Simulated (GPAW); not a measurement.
**Energy-loss spectra of InAs at finite momentum**

Wanted: the plasmon energy of InAs and how it moves with q. The cell comes from an older database entry, whose edges can differ from later determinations, mostly by under a per cent.

Calculated with GPAW 26.7.0; DFT, LDA, plane-wave PAW (GPAW data sets), scalar-relativistic, RPA, finite momentum transfer.

The database entry behind the starting cell differs from later determinations by our own check (about 0.4 % short), so it need not match the best structure at ambient conditions.

## Step 1: Starting point

Symmetry: F-43m, No. 216, cubic system. The conventional cell has a = 6.036 Å, b = 6.036 Å, c = 6.036 Å, α = 90.00°, β = 90.00°, γ = 90.00°. Nearest to In lie 4 As at 2.61 Å. As has 4 In at 2.61 Å nearest. Farther neighbours are not listed.

Coordinates:

```xyz
2
Lattice="0.0000 3.0180 3.0180 3.0180 0.0000 3.0180 3.0180 3.0180 0.0000" Properties=species:S:1:pos:R:3 pbc="T T T"
In    0.0000    0.0000    0.0000
As    4.5270    4.5270    4.5270
```

## Step 2: Bands for the response

At the fixed density, many empty bands are solved on the mesh of the response, since the spectrum sums over them.

This step: DFT, LDA, plane-wave PAW (GPAW data sets), scalar-relativistic, bands at fixed density (GPAW 26.7.0).

nscf.py

```python
from ase.dft.bandgap import bandgap
from gpaw import GPAW, FermiDirac

calc = GPAW('gs.gpw').fixed_density(kpts={'size': (10, 10, 10), 'gamma': True}, nbands=56, convergence={'bands': 50},
                                    occupations=FermiDirac(0.05), txt='nscf.txt')
print('gap (eV)', bandgap(calc, output=None)[0])
print('direct gap (eV)', bandgap(calc, direct=True, output=None)[0])
print('top band over the Fermi level (eV)', min(calc.get_eigenvalues(kpt=k)[49] for k in range(len(calc.get_ibz_k_points()))) - calc.get_fermi_level())
calc.write('full.gpw', mode='all')
```

Launch:

```bash
OMP_NUM_THREADS=1 python nscf.py
```

Numbers of over 12 decimals in the logs are rounded to 6 here.

Output:

```text
Diagonalizing LCAO Hamiltonian
Converting LCAO to pw mode
convergence criteria:
- Maximum integral of absolute [eigenst]ate change: 4e-08 eV^2 / valence electron
maximum number of iterations: 150

SCF iterations
|iter     |      energy | eigst |  dens |
|iter:   1||             | +3.89 |       |
|iter:   2||             | +2.59 |       |
|iter:   3||             | +1.54 |       |
[...]
|iter:  11||             | -6.03 |       |
|iter:  12||             | -6.72 |       |
|iter:  13||             | -7.41c|       |
SCF steps: 13
  __  _  _
 | _ |_)|_||  |
 |__||  | ||/\| - 26.7.0

Versions:
  Python: 3.12.14
  ASE:    3.29.0
  Numpy:  2.5.5
  Scipy:  1.18.1
  Libxc:  7.0.0

Input parameters:
  mode=PW(ecut=500.0),
  convergence={'bands': 50},
  gpts=array([24, 24, 24]),
  kpts=MonkhorstPack(size=(10, 10, 10), gamma=True),
  maxiter=150,
  nbands=56,
  occupations=Occupations(name='fermi-dirac', width=0.05, fixmagmom=False),
  parallel={},
  xc=XC(name='LDA')

--- standard output ---
gap (eV) 0.0
direct gap (eV) 0.0
top band over the Fermi level (eV) 37.542154
```

Wall time 1.8 min (1 thread of Arm Neoverse V1, shared host); peak memory 0.22 GiB.

## Step 3: Loss at finite momentum

The inverse dielectric function at finite momentum is what electrons and inelastic X-rays measure.

This step: DFT, LDA, plane-wave PAW (GPAW data sets), scalar-relativistic, RPA, finite momentum transfer (GPAW 26.7.0).

eels.py

```python
import numpy as np
from gpaw.response.df import DielectricFunction

df = DielectricFunction('full.gpw', frequencies={'type': 'nonlinear', 'domega0': 0.03, 'omega2': 8},
                        ecut=50,
                        eta=0.15,
                        nbands=50,
                        txt='df.txt')
for i, q_c in enumerate([[0.1000000000, 0.0000000000, 0.0000000000], [0.2000000000, 0.0000000000, 0.0000000000], [0.3000000000, 0.0000000000, 0.0000000000], [0.4000000000, 0.0000000000, 0.0000000000]]):
    df.get_eels_spectrum(xc='RPA', q_c=np.array(q_c), filename=f'eels_{i}.csv')
```

Launch:

```bash
OMP_NUM_THREADS=1 python eels.py
```

Output:

```text
Using integrator: PointIntegrator
NonLinearFrequencyDescriptor(from 0.000 to 58.501 eV, 485 points)
Nonperiodic BCs:  [False False False]
Using integrator: PointIntegrator
NonLinearFrequencyDescriptor(from 0.000 to 58.501 eV, 485 points)
Nonperiodic BCs:  [False False False]
Using integrator: PointIntegrator

Calculating chi0 body with:
    Ground state adapter containing:
    Number of spins: 1
    Number of kpoints: 1000
    Number of irreducible kpoints: 47
    Number of completely occupied states: 6
    Number of partially occupied states: 10

    Linear response parametrization:
    q_c: [0.1, 0.0, 0.0]
    Number of frequency points: 485
    Planewave cutoff: 50.0
    Number of bands: 50
    Number of planewaves: 55
    Broadening (eta): 0.15

Integrating chi0 body.

Symmetries of q_c:
    Direct symmetries (Uq -> q): 6
    Indirect symmetries (TUq -> q): 0
In total 6 allowed symmetries.

220 groups of equivalent kpoints. 78.0% reduction.

Integral kind: spectral function
```

Wall time 1.9 min (1 thread); peak memory 0.3 GiB.

Numbers from this step:

| Quantity | Value |
| --- | --- |
| centre of weight of the strongest loss peak in the window | 13.76 eV |

The momentum lies along (-0.58, 0.58, 0.58); sum at mesh points, not converged in k. The loss function −Im 1/ε(q,E) by energy loss; read off at these points:

```tsv
energy loss (eV)	q = 0.18 Å⁻¹	q = 0.36 Å⁻¹	q = 0.54 Å⁻¹	q = 0.72 Å⁻¹
0.00	0	0	0	0
2.50	0.0436	0.0281	0.0132	0.0102
5.00	0.117	0.0958	0.0945	0.0764
7.50	0.190	0.225	0.171	0.171
10.00	0.448	0.472	0.404	0.312
12.50	1.85	1.45	0.958	0.688
14.31	2.39	2.20	1.72	1.14
14.40	2.39	2.28	1.77	1.22
14.59	2.22	2.20	1.83	1.28
15.00	1.66	1.76	1.66	1.26
17.17	1.06	1.26	1.40	1.45
17.50	0.871	0.980	1.25	1.42
20.00	0.840	0.887	0.982	1.06
22.50	0.467	0.500	0.531	0.611
25.00	0.357	0.368	0.381	0.408
27.50	0.333	0.333	0.341	0.364
30.00	0.295	0.292	0.284	0.277
32.50	0.218	0.222	0.223	0.224
35.00	0.181	0.193	0.201	0.200
```

The loss function −Im 1/ε(q,E) (q = 0.18 Å⁻¹) has its highest peak at 14.3 eV.

## Step 4: Results

| Quantity | Value |
| --- | --- |
| centre of weight of the strongest loss peak in the window (loss at finite momentum, q = 0.18 per Å) | 13.8 eV |

What this shows: At q = 0.18 Å⁻¹ the loss function has distinct maxima near 14.3 eV, 16.8 eV, 17.9 eV and 19.8 eV. Loss at finite momentum: the centre of weight of the main loss peak, taken over the points above half height, moves from 13.8 eV at q = 0.18 Å⁻¹ to 16.8 eV at 0.72 Å⁻¹. Heights and fine structure depend on the k-mesh and the broadening typed. The window ends at 36 eV, and stronger loss can lie above it. 

[Machine, clock and banner lines and Python warnings are left out of the logs.]

[Logs are printed without paths, hosts, clocks, repeated set-up lines and the standing remarks that a program may print on its own settings, such as how far it seeks lower states.]

[Hosts, paths, dates, database ids (printed as entryN), source tags and the programs' standing remarks are cut or masked in the printed files.]
